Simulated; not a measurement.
# Second-order optical response of WS2 (model structure)

Aim: the second-order susceptibility of WS2 (model structure), which has no centre of inversion. The structure is a model built here, which may or may not match a known phase.

Method: DFT, PBE, plane-wave PAW, default files, scalar-relativistic, independent-particle optical response without local fields.

Report form: the programs' logs are mostly left out.

## (1) The structure

The cell holds 3 atoms: 1 W and 2 S. Cell: a = 3.232 Å, b = 3.232 Å, c = 30.184 Å, α = 90.0°, β = 90.0°, γ = 120.0°. All Mo replaced by W in a single layer of MoS2. Vacuum lies along c. The height across the vacuum is the one that the program set for its solve, not the one typed.

## (2) Relaxation

The structure was built or cut out here, so it is relaxed before any spectrum is computed.

This step: DFT, PBE, plane-wave PAW, default files, scalar-relativistic, relaxation.

Contents of input.yaml:

```yaml
crystal:
  lattice:
    - [3.23168352, 0.0, 0.0]
    - [-1.61584176, 2.79872002, 0.0]
    - [0.0, 0.0, 19.130296]
  atoms:
    - { symbol: W, position: [0.0, 0.0, 0.5] }
    - { symbol: S, position: [0.66666667, 0.33333333, 0.41656653] }
    - { symbol: S, position: [0.66666667, 0.33333333, 0.58343347] }
  periodic: [true, true, false]
kpoints:
  mp_grid: { grid: [9, 9, 1] }
scf:
  occupations: { method: fermi_dirac, width: 0.05 }
hamiltonian:
  xc: pbe
  pseudopotentials: { kind: paw }
output:
  forces: true
  stress: true
relax:
  f_tol: 0.02
  max_steps: 50
  cell: {}
```

Launch:

```bash
$ dft run input.yaml --threads 4 --pin off --max-ram 8192MiB --backend cpu --events-out ev --progress --plain --runs-dir out
```

It took 8.1 s on 4 threads of Arm Neoverse V2, shared host; peak memory 0.49 GiB.

With the open boundary the program solves in a cell lengthened to 30.2 Å along the normal; volumes below are of that cell.

The steps of the relaxation:

| step | energy less that of the first step (eV) | largest force component (eV/Å) | volume (Å³) |
| --- | --- | --- | --- |
| 1 | 0.0000 | 0.7353 | 273.01 |
| 2 | -0.0398 | 0.4198 | 265.46 |
| 3 | -0.0478 | 0.0745 | 264.43 |
| 4 | -0.0485 | 0.0038 | 265.73 |
| 5 | -0.0485 | 0.0001 | 265.57 |
| 6* | -0.0483 | 0.0002 | 265.57 |

Relaxation steps marked * repeat the geometry before them on a plane-wave basis chosen anew for their cell, so energy and pressure can jump there.

Forces are held to the 12 operations that the run works with; a distortion that breaks them can't arise in this run.

| cell as run | before | after | change |
| --- | --- | --- | --- |
| a (Å) | 3.232 | 3.187 | -1.4 % |
| b (Å) | 3.232 | 3.187 | -1.4 % |

The atoms that moved most (Å, along periodic axes as changes of fractional coordinates times the final cell, across vacuum about the mean position):

| atom | dx | dy | dz | length |
| --- | --- | --- | --- | --- |
| S2 | 0.000 | 0.000 | 0.025 | 0.025 |
| S3 | 0.000 | 0.000 | -0.025 | 0.025 |

Final coordinates:

```xyz
3
Lattice="3.1874 0.0000 0.0000 -1.5937 2.7603 0.0000 0.0000 0.0000 30.1844" Properties=species:S:1:pos:R:3
W     0.0000    0.0000    9.5651
S     1.5937    0.9201    7.9939
S     1.5937    0.9201   11.1363
```

The relaxation ends with a largest force component of 2.1e-4 eV/Å.

## (3) Ground state and bands

First the ground state: is it a metal or has it a gap?

This step: DFT, PBE, plane-wave PAW, default files, scalar-relativistic, ground state.

Contents of input.yaml:

```yaml
crystal:
  lattice:
    - [3.1873655038, 0.0, 0.0]
    - [-1.5936827519, 2.7603394975, 0.0]
    - [0.0, 0.0, 18.14]
  atoms:
    - { symbol: W, position: [0.0, 0.0, 0.5] }
    - { symbol: S, position: [0.6666666667, 0.3333333333, 0.413384777] }
    - { symbol: S, position: [0.6666666667, 0.3333333333, 0.586615223] }
kpoints:
  mp_grid: { grid: [10, 10, 1] }
  band_path:
    path:
      - [0.0, 0.0, 0.0]
      - [0.5, 0.0, 0.0]
      - [0.33333333, 0.33333333, 0.0]
      - [0.0, 0.0, 0.0]
    npoints: 20
scf:
  occupations: { method: fermi_dirac, width: 0.05 }
  n_extra_bands: 7
hamiltonian:
  xc: pbe
  pseudopotentials: { kind: paw }
output:
  forces: true
  stress: true
  populations: true
  write_bands: true
  write_density: true
  write_potential: true
  elf: true
  volumetric_format: npy
```

Elapsed: 3.8 s, on 4 threads; peak memory 0.44 GiB; 13 s of CPU time.

Read-outs, printed or worked out from the files:

```
free energy                  : -12191.4371 eV
Fermi energy                 : 0.8454 eV
gap by band count            : 2.043 eV
electrons                    : 26
symmetry operations          : 12
gap on the k-mesh            : 2.043 eV
gap on the path              : 1.810 eV
least direct gap on the path : 1.810 eV
```

There is a gap, 1.81 eV on the path.

## (4) Spectrum

With the density converged, the vertical transitions are summed over the zone.

This step: DFT, PBE, plane-wave PAW, default files, scalar-relativistic, independent-particle optical response without local fields.

input.yaml, the sections that differ from step 3:

```yaml
kpoints:
  mp_grid: { grid: [10, 10, 1] }
scf:
  occupations: { method: fixed }
output:
  optics:
    e_range: [0, 20]
    de: 0.05
    sigma: 0.05
    nscf_kmesh: { grid: [18, 18, 1] }
    bands: { spectra_wanted_up_to: 20 }
# crystal, hamiltonian: as in step 3
```

Wall time 28 s (4 threads); peak memory 0.99 GiB; 1.8 min of CPU time.

Read-outs, printed or worked out from the files:

```
static polarisability along x                         : 6.589 Å
onset (0.5 % absorbance, or the direct gap if higher) : 1.810 eV
strongest absorbance peak                             : 3.040 eV
peak absorbance                                       : 27.84 %
least direct gap on the mesh                          : 1.810 eV
bands summed                                          : 67
spectra valid up to                                   : 26.98 eV
program's estimate of the k-sum error in Im epsilon   : 0.12 %
electrons in the f-sum                                : 21.86
```

The absorbance of the free sheet, E ∥ x or y has structure finer than the step of the table below, so its rows give means over 0.5 eV, whole bins alone (the curve runs from 0 to 20 eV). Peaks (eV: height): 3.05: 27.7, 4.10: 20.6, 4.50: 19.1, 5.70: 19.7, 6.60: 20.2, 7.35: 19.1, 11.35: 17.0.

The absorbance of the free sheet, E ∥ x or y by photon energy; means over each step:

| photon energy (eV) | absorbance of the free sheet, E ∥ x or y (%) |
| --- | --- |
| 1.0 | 0 |
| 1.5 | 0.0105 |
| 2.0 | 3.73 |
| 2.5 | 7.00 |
| 3.0 | 20.6 |
| 3.5 | 12.5 |
| 4.0 | 14.5 |
| 4.5 | 16.7 |
| 5.0 | 16.2 |
| 5.5 | 15.8 |
| 6.0 | 14.7 |
| 6.5 | 15.7 |
| 7.0 | 14.3 |
| 7.5 | 12.2 |
| 8.0 | 9.64 |
| 8.5 | 11.6 |
| 9.0 | 8.70 |
| 9.5 | 10.6 |
| 10.0 | 12.7 |
| 10.5 | 11.7 |
| 11.0 | 13.6 |
| 11.5 | 12.9 |
| 12.0 | 11.5 |
| 12.5 | 10.8 |
| 13.0 | 11.0 |
| 13.5 | 8.32 |
| 14.0 | 8.94 |
| 14.5 | 6.92 |
| 15.0 | 6.88 |
| 15.5 | 5.81 |
| 16.0 | 6.62 |
| 16.5 | 4.62 |
| 17.0 | 3.82 |
| 17.5 | 3.82 |
| 18.0 | 3.36 |
| 18.5 | 2.59 |
| 19.0 | 2.06 |
| 19.5 | 1.66 |

## (5) Second-order susceptibility

The static χ(2) follows from first-order wave functions by the 2n+1 theorem, local fields included.

This step: DFT, PBE, plane-wave PAW, default files, scalar-relativistic, static second-order response by perturbation theory.

input.yaml, the sections that differ from step 4:

```yaml
crystal:
  lattice:
    - [3.1873655038, 0.0, 0.0]
    - [-1.5936827519, 2.7603394975, 0.0]
    - [0.0, 0.0, 18.14]
  atoms:
    - { symbol: W, position: [0.0, 0.0, 0.5] }
    - { symbol: S, position: [0.6666666667, 0.3333333333, 0.413384777] }
    - { symbol: S, position: [0.6666666667, 0.3333333333, 0.586615223] }
  periodic: [true, true, false]
dielectric:
  raman: true
# kpoints, scf, hamiltonian: as in step 4
# output: removed
```

Run time: 7.2 min. Hardware: 4 threads; peak memory 2.5 GiB; 28 min of CPU time.

Read-outs, printed or worked out from the files:

| Item | Value |
| --- | --- |
| largest chi(2) component at low energy | 19.84 nm pm/V |

Static second-order susceptibility; symmetry ties some of these components together, cell value times cell height. Chi2, by row:

| component | χ(2) (nm·pm/V) |
| --- | --- |
| xxy | -19.84 |
| yyy | 19.84 |

## (6) Results

```json
{"gap on the path": "1.81 eV", "least direct gap on the path": "1.81 eV", "static polarisability along x": "6.59 Å", "onset (0.5 % absorbance, or the direct gap if higher)": "1.81 eV", "strongest absorbance peak": "3.04 eV", "peak absorbance": "27.8 %", "largest chi(2) component at low energy (second-order susceptibility)": "19.8 nm pm/V"}
```

The largest component at low energy is 19.8 nm pm/V. In the base spectrum excitons and phonon-assisted transitions are missing, and so are local fields; PBE gaps are as a rule too small, which pulls the onset down and the polarisability up. In the base run ε includes the program's bounded estimate of what the bands above those summed add. Spin-orbit coupling is left out although heavy atoms are present. In the base run the cell is 18.1 Å high, and the in-plane polarisability is (ε − 1) times that height over 4π; a run in another cell uses its own height.

[Logs are printed without paths, hosts, clocks, repeated set-up lines and the standing remarks that a program may print on its own settings, such as how far it seeks lower states.]

[Hosts, paths, dates, database ids (printed as entryN), source tags and the programs' standing remarks are cut or masked in the printed files.]
